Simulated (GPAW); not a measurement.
**SiC (Moissanite 3C): second-harmonic generation and kin**

How strongly does SiC (Moissanite 3C) double the frequency of light?

Calculated with GPAW 26.7.0; DFT, revPBE, plane-wave PAW (GPAW data sets), scalar-relativistic, independent-particle second-harmonic generation.

## Step 1: The starting structure

It takes space group F-43m (No. 216, cubic). The conventional cell has a = 4.358 Å, b = 4.358 Å, c = 4.358 Å, α = 90.00°, β = 90.00°, γ = 90.00°. Si has 4 C at 1.89 Å nearest. Nearest to C lie 4 Si at 1.89 Å. Farther neighbours are not listed.

## Step 2: Ground state

The self-consistent density comes first; it also tells whether there is a gap, which decides the occupations and the need for a Drude term.

This step: DFT, revPBE, plane-wave PAW (GPAW data sets), scalar-relativistic, ground state (GPAW 26.7.0).

gs.py

```python
from ase import Atoms
from ase.dft.bandgap import bandgap
from gpaw import GPAW, PW, FermiDirac

atoms = Atoms(['Si', 'C'],
              cell=[[0.00000000, 2.17900000, 2.17900000],
                    [2.17900000, 0.00000000, 2.17900000],
                    [2.17900000, 2.17900000, 0.00000000]],
              scaled_positions=[[0.00000000, 0.00000000, 0.00000000],
                                [0.75000000, 0.75000000, 0.75000000]],
              pbc=[True, True, True])
atoms.calc = GPAW(mode=PW(500), xc='revPBE', kpts={'size': (9, 9, 9), 'gamma': True},
                  occupations=FermiDirac(0.05), maxiter=150, txt='gs.txt')
print('energy (eV)', atoms.get_potential_energy())
print('Fermi level (eV)', atoms.calc.get_fermi_level())
print('valence electrons', atoms.calc.get_number_of_electrons())
print('gap (eV)', bandgap(atoms.calc, output=None)[0])
print('direct gap (eV)', bandgap(atoms.calc, direct=True, output=None)[0])
atoms.calc.write('gs.gpw')
```

Launch:

```bash
$ OMP_NUM_THREADS=1 python gs.py
```

Numbers of over 12 decimals in the logs are rounded to 6 here.

What it wrote:

```text
__  _  _
 | _ |_)|_||  |
 |__||  | ||/\| - 26.7.0

Versions:
  Python: 3.12.14
  ASE:    3.29.0
  Numpy:  2.5.5
  Scipy:  1.18.1
  Libxc:  7.0.0

Input parameters:
  mode=PW(ecut=500.0),
  kpts=MonkhorstPack(size=(9, 9, 9), gamma=True),
  maxiter=150,
  occupations=Occupations(name='fermi-dirac', width=0.05, fixmagmom=False),
  xc=XC(name='revPBE')

Diagonalizing LCAO Hamiltonian
Converting LCAO to pw mode

[...]
|          6 |        15.656 |     0.000 |
|          7 |        15.656 |     0.000 |

Gap: 1.500 eV
Transition (v -> c):
  (s=0, k=0, n=3, [0.00, 0.00, 0.00]) -> (s=0, k=30, n=4, [0.44, 0.44, 0.00])
Direct/indirect transitions are different
Direct gap: 4.629 eV
Transition at: (s=0, k=30, n=3, [0.44, 0.44, 0.00])

--- standard output ---
energy (eV) -14.285964
Fermi level (eV) 9.071773
valence electrons 8.0
gap (eV) 1.500014
direct gap (eV) 4.629307
[key lines of the parts left out:]
Converged in 8 steps
Free energy:     -14.285964
dipole moment: (-8.033990, -8.033990, -8.033990)  # |e|*Ang
```

Run time: 3.9 s. Hardware: 1 thread of Arm Neoverse V1, shared host; peak memory 0.12 GiB.

This step gave:

```
energy                 : -14.29 eV
Fermi energy           : 9.072 eV
gap on the k-mesh      : 1.500 eV
direct gap on the mesh : 4.629 eV
electrons              : 8
```

There is a gap, 1.50 eV on this mesh (points off the mesh can give less).

## Step 3: Momentum matrix elements

First the matrix elements, on the mesh without point-group folding.

This step: DFT, revPBE, plane-wave PAW (GPAW data sets), scalar-relativistic, bands at fixed density, momentum matrix elements (GPAW 26.7.0).

nlo.py

```python
from ase.dft.bandgap import bandgap
from gpaw import GPAW, FermiDirac
from gpaw.nlopt.matrixel import make_nlodata

calc = GPAW('gs.gpw').fixed_density(kpts={'size': (16, 16, 16), 'gamma': True}, nbands=20, convergence={'bands': 14},
                                    occupations=FermiDirac(0.001), symmetry={'point_group': False, 'time_reversal': True}, txt='nlo.txt')
print('gap (eV)', bandgap(calc, output=None)[0])
print('direct gap (eV)', bandgap(calc, direct=True, output=None)[0])
print('top band over the Fermi level (eV)', min(calc.get_eigenvalues(kpt=k)[13] for k in range(len(calc.get_ibz_k_points()))) - calc.get_fermi_level())
calc.write('nlo.gpw', mode='all')
make_nlodata('nlo.gpw', ni=0, nf=14).write('mml.npz')
```

Launch:

```bash
$ OMP_NUM_THREADS=1 python nlo.py
```

What it wrote:

```text
Diagonalizing LCAO Hamiltonian
Converting LCAO to pw mode
convergence criteria:
- Maximum integral of absolute [eigenst]ate change: 4e-08 eV^2 / valence electron
maximum number of iterations: 150

SCF iterations
|iter     |      energy | eigst |  dens |
|iter:   1||             | +2.72 |       |
|iter:   2||             | +1.01 |       |
|iter:   3||             | -1.40 |       |
|iter:   4||             | -3.18 |       |
|iter:   5||             | -5.33 |       |
|iter:   6||             | -6.98 |       |
|iter:   7||             | -8.06c|       |
SCF steps: 7
  __  _  _
[...]
Python: 3.12.14
  ASE:    3.29.0
  Numpy:  2.5.5
  Scipy:  1.18.1
  Libxc:  7.0.0

Input parameters:
  mode=PW(ecut=500.0),
  convergence={'bands': 14},
  gpts=array([16, 16, 16]),
  kpts=MonkhorstPack(size=(16, 16, 16), gamma=True),
  maxiter=150,
  nbands=20,
  occupations=Occupations(name='fermi-dirac', width=0.001, fixmagmom=False),
  parallel={},
  symmetry=Symmetry(point_group=False),
  xc=XC(name='revPBE')

--- standard output ---
gap (eV) 1.353565
direct gap (eV) 4.548912
top band over the Fermi level (eV) 16.617924
At least 0.04 GB of memory is required on master.
Calculating momentum matrix elements for spin channel 0.
14.047892s |----------------------------------------| Time: 6.842s
```

It took 4.1 min on 1 thread; peak memory 0.86 GiB.

This step gave:

* direct gap on the mesh: 4.549 eV

## Step 4: Second-harmonic generation

The second-order response, which needs sums over three bands.

This step: DFT, revPBE, plane-wave PAW (GPAW data sets), scalar-relativistic, independent-particle second-harmonic generation (GPAW 26.7.0).

shg.py

```python
import numpy as np
from gpaw.mpi import world
from gpaw.nlopt.basic import NLOData
from gpaw.nlopt.shg import get_shg

nlodata = NLOData.load('mml.npz', comm=world)
w = np.linspace(0.05, 6, 121)
for pol in ['xyz']:
    x = get_shg(nlodata, freqs=w, eta=0.1, pol=pol, eshift=0.5, gauge='lg', out_name=f'shg_{pol}.npy')
    np.savetxt(f'shg_{pol}.txt', np.c_[w, x[1].real * 1e12, x[1].imag * 1e12], fmt='%.5g', header='eV, Re and Im chi(2) in pm/V')
```

Launch:

```bash
$ OMP_NUM_THREADS=1 python shg.py
```

What it wrote:

```text

--- standard output ---
Calculating SHG spectrum (in 1 cores).
Calculation in the lg gauge for element xyz.
At least 110.47 MB of memory is required.
63.065806s |----------------------------------------| Time: 31.996s
```

Wall time 33 s (1 thread); peak memory 0.11 GiB.

This step gave:

```
largest chi(2) component at low energy : 22.14 pm/V
largest chi(2) at a resonance          : 378.8 pm/V
```

|χ(2)(−2ω;ω,ω)|, xyz against pump photon energy:

pump photon energy (eV), |χ(2)(−2ω;ω,ω)|, xyz (pm/V) and a bar:
```
      0.2         22 
      0.4         23 
      0.6         23 
      0.8         24 
      1.0         25 
      1.2         27 
      1.4         29 #
      1.6         33 #
      1.8         37 #
      2.0         43 ##
      2.2         51 ##
      2.4         66 ####
      2.6         87 #####
      2.8        106 #######
      3.0        122 ########
      3.2        149 ###########
      3.4        185 ##############
      3.6        261 ####################
      3.8        376 ##############################
      4.0        316 #########################
      4.2        304 ########################
      4.4        243 ###################
      4.6        167 ############
      4.8        149 ###########
      5.0        131 #########
      5.2         98 ######
      5.4         69 ####
      5.6         56 ###
      5.8         41 ##
      6.0         44 ##
```

## Step 5: Results

| Property | Result |
| --- | --- |
| largest chi(2) component at low energy (second-harmonic generation, xyz, scissors 0.5 eV) | 22.1 pm/V |

**Reading.** The largest component at low energy is 22.1 pm/V with a scissors shift of 0.5 eV; the highest resonance of the components run reaches 379 pm/V on the program's fine grid, a height that hangs on mesh and broadening. Heights and fine structure depend on the k-mesh and the broadening typed. These are independent-particle sums without local fields or excitons; the scissors shift is typed, and χ(2) falls as the gap grows. Besides steps told in other documents, this task had 2 runs with a known fault of program or setting; those not told in a step above aren't shown.

[Machine, clock and banner lines and Python warnings are left out of the logs.]

[Logs are printed without paths, hosts, clocks, repeated set-up lines and the standing remarks that a program may print on its own settings, such as how far it seeks lower states.]

[Hosts, paths, dates, database ids (printed as entryN), source tags and the programs' standing remarks are cut or masked in the printed files.]
